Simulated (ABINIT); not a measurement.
# Zero-point renormalisation of the gap of SiC (Moissanite 3C) by perturbation theory

Wanted: Fan–Migdal and Debye–Waller terms at the band edges of SiC (Moissanite 3C), and their convergence with the wavevector mesh.

Method: DFT PBE, scalar-relativistic, plane waves, PseudoDojo norm-conserving pseudopotentials, in ABINIT 10.8.3.

## 1. Starting point

It takes space group F-43m (No. 216, cubic). Conventional cell: a = 4.358 Å, b = 4.358 Å, c = 4.358 Å, α = 90.00°, β = 90.00°, γ = 90.00°. Si has 4 C at 1.89 Å nearest. Nearest to C lie 4 Si at 1.89 Å. Farther neighbours are not listed.

## 2. Ground state

The ground state, with its potential written out for the Sternheimer part of the self-energy.

gs.abi

```
# ground state
tolvrs 1.0d-16
prtden 1
prtwf 1

# basis, mesh and filling
ecut 41.0
ngkpt 8 8 8
nshiftk 1
shiftk 0.0 0.0 0.0
istwfk *1
occopt 1
nband 4
nstep 100
diemac 9.0
prtebands 0
prtgsr 0

# cell and atoms
acell 3*1.0 Angstrom
rprim 
    -2.179 0.0 2.179
    0.0 2.179 2.179
    -2.179 2.179 0.0
ntypat 2
znucl 14 6
natom 2
typat 1 2
xred 
    0.0 0.0 0.0
    0.25 0.25 0.25
pp_dirpath "./pseudo"
pseudos "Si.upf, C.upf"

prtpot 1
```

Command:

```bash
$ OMP_NUM_THREADS=1 mpirun -n 5 abinit gs.abi > gs.log
```

Numbers of over 12 decimals in the logs are rounded to 6 here.

The program printed:

```text
- input  file    -> gs.abi
- output file    -> gs.abo
- root for input  files -> gsi
- root for output files -> gso

 Symmetries : space group F-4 3 m (#216); Bravais cF (face-center cubic)
================================================================================
 Values of the parameters that define the memory need of the present run
     intxc =       0    ionmov =       0      iscf =       7    lmnmax =       6
     lnmax =       6     mgfft =      36  mpssoang =       3    mqgrid =    3001
[...]
0.04688    0.09375    0.04688    0.02344    0.01172
           xangst      0.0000000000E+00  0.0000000000E+00  0.0000000000E+00
[...]
xcart      0.0000000000E+00  0.0000000000E+00  0.0000000000E+00
                      -2.0588566142E+00  2.0588566142E+00  2.0588566142E+00
             xred      0.0000000000E+00  0.0000000000E+00  0.0000000000E+00
                       2.5000000000E-01  2.5000000000E-01  2.5000000000E-01
            znucl       14.00000    6.00000

================================================================================
[key lines of the parts left out:]
pressure_GPa:   3.2364E+00
```

Run time: 7.7 s. Hardware: 5 MPI ranks of Intel Xeon at 2.80GHz (Skylake/Cascade Lake), shared host; peak memory 0.08 GiB; 34 s of CPU time.

This step gave:

```yaml
free_energy: -279.4587 eV
volume_per_atom: 10.35 Å³
pressure: 3.236 GPa
```

At 3.2 GPa the cell is away from the equilibrium volume of this level: left free, it would expand.

## 3. Linear response on the coarse mesh

Phonons and first-order potentials on the 4×4×4 mesh, with the field response for the long-range dipole terms.

dfpt.abi

```
ndtset 9

# common to the responses
getwfk_filepath "gso_WFK"
nqpt 1
kptopt 3
rfphon 1
rfatpol 1 2
rfdir 1 1 1
tolvrs 1.0d-08
prtpot 1
prtwf 0
prepgkk 0

# d/dk
qpt1 0.0 0.0 0.0
kptopt1 2
rfphon1 0
rfelfd1 2
iscf1 -3
tolvrs1 0.0
tolwfr1 1.0d-18
prtwf1 1
prtpot1 0

# zone centre: displacements and field
qpt2 0.0 0.0 0.0
kptopt2 2
rfelfd2 3
getddk2 1

# the other wavevectors
qpt3 0.25 0.0 0.0
qpt4 0.5 0.0 0.0
qpt5 0.25 0.25 0.0
qpt6 0.5 0.25 0.0
qpt7 -0.25 0.25 0.0
qpt8 0.5 0.5 0.0
qpt9 -0.25 0.5 0.25
getwfq_filepath3 "gso_WFK"
getwfq_filepath4 "gso_WFK"
getwfq_filepath5 "gso_WFK"
getwfq_filepath6 "gso_WFK"
getwfq_filepath7 "gso_WFK"
getwfq_filepath8 "gso_WFK"
getwfq_filepath9 "gso_WFK"

# basis, mesh and filling
ecut 41.0
ngkpt 8 8 8
nshiftk 1
shiftk 0.0 0.0 0.0
istwfk *1
occopt 1
nband 4
nstep 100
diemac 9.0
prtebands 0
prtgsr 0

# cell and atoms
acell 3*1.0 Angstrom
rprim 
    -2.179 0.0 2.179
    0.0 2.179 2.179
    -2.179 2.179 0.0
ntypat 2
znucl 14 6
natom 2
typat 1 2
xred 
    0.0 0.0 0.0
    0.25 0.25 0.25
pp_dirpath "./pseudo"
pseudos "Si.upf, C.upf"
```

Command:

```bash
$ OMP_NUM_THREADS=1 mpirun -n 5 abinit dfpt.abi > dfpt.log
```

The program printed:

```text
- input  file    -> dfpt.abi
- output file    -> dfpt.abo
- root for input  files -> dfpti
- root for output files -> dfpto

 DATASET    1 : space group F-4 3 m (#216); Bravais cF (face-center cubic)
================================================================================
 Values of the parameters that define the memory need for DATASET  1 (RF).
     intxc =       0      iscf =      -3    lmnmax =       6     lnmax =       6
     mgfft =      36  mpssoang =       3    mqgrid =    3001     natom =       2
[...]
[...]
                       outvars : Printing only first  50 k-points.
           xangst      0.0000000000E+00  0.0000000000E+00  0.0000000000E+00
[...]
xcart      0.0000000000E+00  0.0000000000E+00  0.0000000000E+00
                      -2.0588566142E+00  2.0588566142E+00  2.0588566142E+00
             xred      0.0000000000E+00  0.0000000000E+00  0.0000000000E+00
                       2.5000000000E-01  2.5000000000E-01  2.5000000000E-01
            znucl       14.00000    6.00000

================================================================================
```

Run time: 25 min. Hardware: 5 MPI ranks; peak memory 0.14 GiB; 2 h of CPU time.

ε∞:

```
7.06 0.00 0.00
0.00 7.06 0.00
0.00 0.00 7.06
```

The ε∞ is isotropic, 7.06.

## 4. Bands for the sum, k-mesh 4×4×4

The sum over wavevectors needs wavefunctions at k + q, with a few empty bands.

nscf4_14.abi

```
# bands on the mesh of the sum
iscf -2
getden_filepath "gso_DEN"
tolwfr 1.0d-16
nbdbuf 4
prtwf 1

# basis, mesh and filling
ecut 41.0
ngkpt 4 4 4
nshiftk 1
shiftk 0.0 0.0 0.0
istwfk *1
occopt 1
nband 18
nstep 100
diemac 9.0
prtebands 0
prtgsr 0

# cell and atoms
acell 3*1.0 Angstrom
rprim 
    -2.179 0.0 2.179
    0.0 2.179 2.179
    -2.179 2.179 0.0
ntypat 2
znucl 14 6
natom 2
typat 1 2
xred 
    0.0 0.0 0.0
    0.25 0.25 0.25
pp_dirpath "./pseudo"
pseudos "Si.upf, C.upf"
```

Command:

```bash
$ OMP_NUM_THREADS=1 mpirun -n 5 abinit nscf4_14.abi > nscf4_14.log
```

The program printed:

```text
- input  file    -> nscf4_14.abi
- output file    -> nscf4_14.abo
- root for input  files -> nscf4_14i
- root for output files -> nscf4_14o

 Symmetries : space group F-4 3 m (#216); Bravais cF (face-center cubic)
================================================================================
 Values of the parameters that define the memory need of the present run
     intxc =       0    ionmov =       0      iscf =      -2    lmnmax =       6
     lnmax =       6     mgfft =      36  mpssoang =       3    mqgrid =    3001
[...]
typat      1  2
              wtk        0.01563    0.12500    0.06250    0.09375    0.37500    0.18750
                         0.04688    0.09375
           xangst      0.0000000000E+00  0.0000000000E+00  0.0000000000E+00
[...]
xcart      0.0000000000E+00  0.0000000000E+00  0.0000000000E+00
                      -2.0588566142E+00  2.0588566142E+00  2.0588566142E+00
             xred      0.0000000000E+00  0.0000000000E+00  0.0000000000E+00
                       2.5000000000E-01  2.5000000000E-01  2.5000000000E-01
            znucl       14.00000    6.00000

================================================================================
```

Elapsed: 7.2 s, on 5 MPI ranks; peak memory 0.07 GiB; 34 s of CPU time.

Numbers from this step:

```
gap on the mesh of this run : 1.362 eV
```

## 5. Self-energy, k-mesh 4×4×4, fine mesh 4×4×4

The Fan–Migdal and Debye–Waller terms at the band edges. High empty bands enter by the Sternheimer equation, and the divergence of polar coupling at the zone centre is integrated analytically.

eph_q4.abi

```
# electron-phonon self-energy
optdriver 7
eph_task 4
getddb_filepath "merged_DDB"
getdvdb_filepath "merged_DVDB"
getwfk_filepath "nscf4_14o_WFK"
getpot_filepath "gso_POT"
ddb_ngqpt 4 4 4
eph_ngqpt_fine 4 4 4
eph_stern 1
eph_intmeth 1
zcut 0.01 eV
tmesh 0.0 100.0 9
gw_qprange 0
symsigma 1
eph_frohl_ntheta 12
nfreqsp 241
freqspmax 2.4 eV
prtphdos 0
mixprec 1
boxcutmin 1.1
tolwfr 1.0d-14

# basis, mesh and filling
ecut 41.0
ngkpt 4 4 4
nshiftk 1
shiftk 0.0 0.0 0.0
istwfk *1
occopt 1
nband 14
nstep 100
diemac 9.0
prtebands 0
prtgsr 0

# cell and atoms
acell 3*1.0 Angstrom
rprim 
    -2.179 0.0 2.179
    0.0 2.179 2.179
    -2.179 2.179 0.0
ntypat 2
znucl 14 6
natom 2
typat 1 2
xred 
    0.0 0.0 0.0
    0.25 0.25 0.25
pp_dirpath "./pseudo"
pseudos "Si.upf, C.upf"
```

mrgddb.in

```
merged_DDB
merged
8
dfpto_DS2_DDB
dfpto_DS3_DDB
dfpto_DS4_DDB
dfpto_DS5_DDB
dfpto_DS6_DDB
dfpto_DS7_DDB
dfpto_DS8_DDB
dfpto_DS9_DDB
```

mrgdv.in

```
merged_DVDB
merged
28
dfpto_DS2_POT1
dfpto_DS2_POT4
dfpto_DS3_POT1
dfpto_DS3_POT2
dfpto_DS3_POT4
dfpto_DS3_POT5
dfpto_DS4_POT1
dfpto_DS4_POT2
dfpto_DS4_POT4
dfpto_DS4_POT5
dfpto_DS5_POT1
dfpto_DS5_POT4
dfpto_DS6_POT1
dfpto_DS6_POT2
dfpto_DS6_POT3
dfpto_DS6_POT4
dfpto_DS6_POT5
dfpto_DS6_POT6
dfpto_DS7_POT1
dfpto_DS7_POT3
dfpto_DS7_POT4
dfpto_DS7_POT6
dfpto_DS8_POT1
dfpto_DS8_POT4
dfpto_DS9_POT1
dfpto_DS9_POT2
dfpto_DS9_POT4
dfpto_DS9_POT5
```

Command:

```bash
$ OMP_NUM_THREADS=1 mpirun -n 5 abinit eph_q4.abi > eph_q4.log
```

The program printed:

```text
- input  file    -> eph_q4.abi
- output file    -> eph_q4.abo
- root for input  files -> eph_q4i
- root for output files -> eph_q4o

 Symmetries : space group F-4 3 m (#216); Bravais cF (face-center cubic)
================================================================================
 Values of the parameters that define the memory need of the present run
     intxc =       0    ionmov =       0      iscf =       7    lmnmax =       6
     lnmax =       6     mgfft =      20  mpssoang =       3    mqgrid =    3001
[...]
tolwfr      1.00000000E-14
            tmesh      0.00000000E+00  1.00000000E+02  9.00000000E+00
            typat      1  2
           xangst      0.0000000000E+00  0.0000000000E+00  0.0000000000E+00
[...]
xcart      0.0000000000E+00  0.0000000000E+00  0.0000000000E+00
                      -2.0588566142E+00  2.0588566142E+00  2.0588566142E+00
             xred      0.0000000000E+00  0.0000000000E+00  0.0000000000E+00
                       2.5000000000E-01  2.5000000000E-01  2.5000000000E-01
             zcut      3.67493222E-04 Hartree
            znucl       14.00000    6.00000

================================================================================
```

Wall time 7.2 s (5 MPI ranks); peak memory 0.08 GiB.

Bands 1 to 4 are filled; E_QP and Z are left blank where the level sits near a pole and the linearised equation fails. Self energy, by row:

| T (K) | k1 | k2 | k3 | band | E_KS (eV) | E_QP (eV) | E_QP - E_KS (eV) | Re Sigma(E_KS) (eV) | Im Sigma(E_KS) (eV) | Z | Fan-Migdal (eV) | Debye-Waller (eV) |
| --- | --- | --- | --- | --- | --- | --- | --- | --- | --- | --- | --- | --- |
| 0 | 0 | 0 | 0 | 2 | 6.834 | 6.947 | 0.113 | 0.141 | -0.001 | 0.796 | -1.271 | 1.413 |
| 0 | 0 | 0 | 0 | 3 | 6.834 | 6.947 | 0.113 | 0.141 | -0.001 | 0.796 | -1.271 | 1.413 |
| 0 | 0 | 0 | 0 | 4 | 6.834 | 6.947 | 0.113 | 0.141 | -0.001 | 0.796 | -1.271 | 1.413 |
| 0 | 0 | 0 | 0 | 5 | 13.06 | 12.97 | -0.085 | -0.131 | -0.006 | 0.646 | -0.388 | 0.257 |
| 300 | 0 | 0 | 0 | 2 | 6.834 | 6.955 | 0.12 | 0.153 | -0.001 | 0.783 | -1.628 | 1.781 |
| 300 | 0 | 0 | 0 | 3 | 6.834 | 6.955 | 0.12 | 0.153 | -0.001 | 0.783 | -1.628 | 1.781 |
| 300 | 0 | 0 | 0 | 4 | 6.834 | 6.955 | 0.12 | 0.153 | -0.001 | 0.783 | -1.628 | 1.781 |
| 300 | 0 | 0 | 0 | 5 | 13.06 | 12.96 | -0.094 | -0.155 | -0.008 | 0.607 | -0.48 | 0.325 |
| 600 | 0 | 0 | 0 | 2 | 6.834 | 6.973 | 0.139 | 0.191 | -0.001 | 0.727 | -2.508 | 2.699 |
| 600 | 0 | 0 | 0 | 3 | 6.834 | 6.973 | 0.139 | 0.191 | -0.001 | 0.727 | -2.508 | 2.699 |
| 600 | 0 | 0 | 0 | 4 | 6.834 | 6.973 | 0.139 | 0.191 | -0.001 | 0.727 | -2.508 | 2.699 |
| 600 | 0 | 0 | 0 | 5 | 13.06 | - | - | -0.223 | -0.023 | - | -0.717 | 0.494 |
| 0 | 0.5 | 0.5 | 0 | 3 | 3.643 | 3.725 | 0.081 | 0.099 | -0.002 | 0.82 | -0.767 | 0.866 |
| 0 | 0.5 | 0.5 | 0 | 4 | 3.643 | 3.725 | 0.081 | 0.099 | -0.002 | 0.82 | -0.767 | 0.866 |
| 0 | 0.5 | 0.5 | 0 | 5 | 8.196 | 8.105 | -0.092 | -0.139 | -0.005 | 0.662 | -0.207 | 0.069 |
| 300 | 0.5 | 0.5 | 0 | 3 | 3.643 | 3.73 | 0.086 | 0.11 | -0.002 | 0.786 | -0.986 | 1.095 |
| 300 | 0.5 | 0.5 | 0 | 4 | 3.643 | 3.73 | 0.086 | 0.11 | -0.002 | 0.786 | -0.986 | 1.095 |
| 300 | 0.5 | 0.5 | 0 | 5 | 8.196 | 8.105 | -0.092 | -0.144 | -0.006 | 0.638 | -0.239 | 0.096 |
| 600 | 0.5 | 0.5 | 0 | 3 | 3.643 | 3.736 | 0.093 | 0.138 | -0.005 | 0.673 | -1.526 | 1.664 |
| 600 | 0.5 | 0.5 | 0 | 4 | 3.643 | 3.736 | 0.093 | 0.138 | -0.005 | 0.673 | -1.526 | 1.664 |
| 600 | 0.5 | 0.5 | 0 | 5 | 8.196 | 8.108 | -0.088 | -0.159 | -0.008 | 0.553 | -0.315 | 0.155 |

Non-adiabatic Allen-Heine-Cardona theory, fixed cell. Table of shift of the fundamental gap, on the mass shell by temperature:

| temperature (K) | shift of the fundamental gap, on the mass shell (meV) |
| --- | --- |
| 0 | -280 |
| 100 | -281 |
| 200 | -286 |
| 300 | -297 |
| 400 | -312 |
| 500 | -331 |
| 600 | -350 |
| 700 | -370 |
| 800 | -392 |

## 6. Self-energy, k-mesh 8×8×8, fine mesh 8×8×8

A denser mesh for the sum, with the potentials interpolated from the coarse one.

eph_q8.abi, as its differences from eph_q4.abi of step 5:

```diff
@@ -5,6 +5,6 @@
 getdvdb_filepath "merged_DVDB"
-getwfk_filepath "nscf4_14o_WFK"
+getwfk_filepath "nscf8_14o_WFK"
 getpot_filepath "gso_POT"
 ddb_ngqpt 4 4 4
-eph_ngqpt_fine 4 4 4
+eph_ngqpt_fine 8 8 8
 eph_stern 1
@@ -25,3 +25,3 @@
 ecut 41.0
-ngkpt 4 4 4
+ngkpt 8 8 8
 nshiftk 1
```

Command:

```bash
$ OMP_NUM_THREADS=1 mpirun -n 5 abinit eph_q8.abi > eph_q8.log
```

The program printed:

```text
- input  file    -> eph_q8.abi
- output file    -> eph_q8.abo
- root for input  files -> eph_q8i
- root for output files -> eph_q8o

 Symmetries : space group F-4 3 m (#216); Bravais cF (face-center cubic)
================================================================================
 Values of the parameters that define the memory need of the present run
     intxc =       0    ionmov =       0      iscf =       7    lmnmax =       6
     lnmax =       6     mgfft =      20  mpssoang =       3    mqgrid =    3001
[...]
tolwfr      1.00000000E-14
            tmesh      0.00000000E+00  1.00000000E+02  9.00000000E+00
            typat      1  2
           xangst      0.0000000000E+00  0.0000000000E+00  0.0000000000E+00
[...]
xcart      0.0000000000E+00  0.0000000000E+00  0.0000000000E+00
                      -2.0588566142E+00  2.0588566142E+00  2.0588566142E+00
             xred      0.0000000000E+00  0.0000000000E+00  0.0000000000E+00
                       2.5000000000E-01  2.5000000000E-01  2.5000000000E-01
             zcut      3.67493222E-04 Hartree
            znucl       14.00000    6.00000

================================================================================
```

Elapsed: 12 s, on 5 MPI ranks; peak memory 0.11 GiB.

Bands 1 to 4 are filled; E_QP and Z are left blank where the level sits near a pole and the linearised equation fails. Self energy, by row:

| T (K) | k1 | k2 | k3 | band | E_KS (eV) | E_QP (eV) | E_QP - E_KS (eV) | Re Sigma(E_KS) (eV) | Im Sigma(E_KS) (eV) | Z | Fan-Migdal (eV) | Debye-Waller (eV) |
| --- | --- | --- | --- | --- | --- | --- | --- | --- | --- | --- | --- | --- |
| 0 | 0 | 0 | 0 | 2 | 6.834 | 6.937 | 0.103 | 0.119 | -0.001 | 0.864 | -1.321 | 1.44 |
| 0 | 0 | 0 | 0 | 3 | 6.834 | 6.937 | 0.103 | 0.119 | -0.001 | 0.864 | -1.321 | 1.44 |
| 0 | 0 | 0 | 0 | 4 | 6.834 | 6.937 | 0.103 | 0.119 | -0.001 | 0.864 | -1.321 | 1.44 |
| 0 | 0 | 0 | 0 | 5 | 13.06 | 12.95 | -0.109 | -0.153 | -0.004 | 0.71 | -0.415 | 0.262 |
| 300 | 0 | 0 | 0 | 2 | 6.834 | 6.946 | 0.112 | 0.135 | -0.002 | 0.829 | -1.748 | 1.883 |
| 300 | 0 | 0 | 0 | 3 | 6.834 | 6.946 | 0.112 | 0.135 | -0.002 | 0.829 | -1.748 | 1.883 |
| 300 | 0 | 0 | 0 | 4 | 6.834 | 6.946 | 0.112 | 0.135 | -0.002 | 0.829 | -1.748 | 1.883 |
| 300 | 0 | 0 | 0 | 5 | 13.06 | 12.93 | -0.125 | -0.186 | -0.007 | 0.672 | -0.53 | 0.344 |
| 600 | 0 | 0 | 0 | 2 | 6.834 | 6.965 | 0.13 | 0.186 | -0.004 | 0.701 | -2.713 | 2.899 |
| 600 | 0 | 0 | 0 | 3 | 6.834 | 6.965 | 0.13 | 0.186 | -0.004 | 0.701 | -2.713 | 2.899 |
| 600 | 0 | 0 | 0 | 4 | 6.834 | 6.965 | 0.13 | 0.186 | -0.004 | 0.701 | -2.713 | 2.899 |
| 600 | 0 | 0 | 0 | 5 | 13.06 | 12.88 | -0.181 | -0.271 | -0.021 | 0.668 | -0.801 | 0.531 |
| 0 | 0.5 | 0.5 | 0 | 3 | 3.643 | - | - | 0.029 | -0.039 | - | -0.854 | 0.883 |
| 0 | 0.5 | 0.5 | 0 | 4 | 3.643 | - | - | 0.029 | -0.039 | - | -0.854 | 0.883 |
| 0 | 0.5 | 0.5 | 0 | 5 | 8.196 | 8.125 | -0.071 | -0.078 | -0.001 | 0.914 | -0.149 | 0.071 |
| 300 | 0.5 | 0.5 | 0 | 3 | 3.643 | - | - | 0.031 | -0.044 | - | -1.128 | 1.159 |
| 300 | 0.5 | 0.5 | 0 | 4 | 3.643 | - | - | 0.031 | -0.044 | - | -1.128 | 1.159 |
| 300 | 0.5 | 0.5 | 0 | 5 | 8.196 | 8.12 | -0.077 | -0.085 | -0.001 | 0.903 | -0.187 | 0.102 |
| 600 | 0.5 | 0.5 | 0 | 3 | 3.643 | - | - | 0.04 | -0.059 | - | -1.748 | 1.787 |
| 600 | 0.5 | 0.5 | 0 | 4 | 3.643 | - | - | 0.04 | -0.059 | - | -1.748 | 1.787 |
| 600 | 0.5 | 0.5 | 0 | 5 | 8.196 | 8.105 | -0.092 | -0.106 | -0.002 | 0.865 | -0.274 | 0.168 |

Non-adiabatic Allen-Heine-Cardona theory, fixed cell. Table of shift of the fundamental gap, on the mass shell by temperature:

```csv
temperature (K),"shift of the fundamental gap, on the mass shell (meV)"
0,-197
100,-198
200,-205
300,-220
400,-240
500,-265
600,-292
700,-321
800,-350
```

On the mass shell the zero-point shift moves by +83 meV from the mesh before.

(Continued in part 2 of 2.)

[Launcher and loader lines and one remark on files are left out of these logs.]

[Logs are printed without paths, hosts, clocks, repeated set-up lines and the standing remarks that a program may print on its own settings, such as how far it seeks lower states.]

[Hosts, paths, dates, database ids (printed as entryN), source tags and the programs' standing remarks are cut or masked in the printed files.]
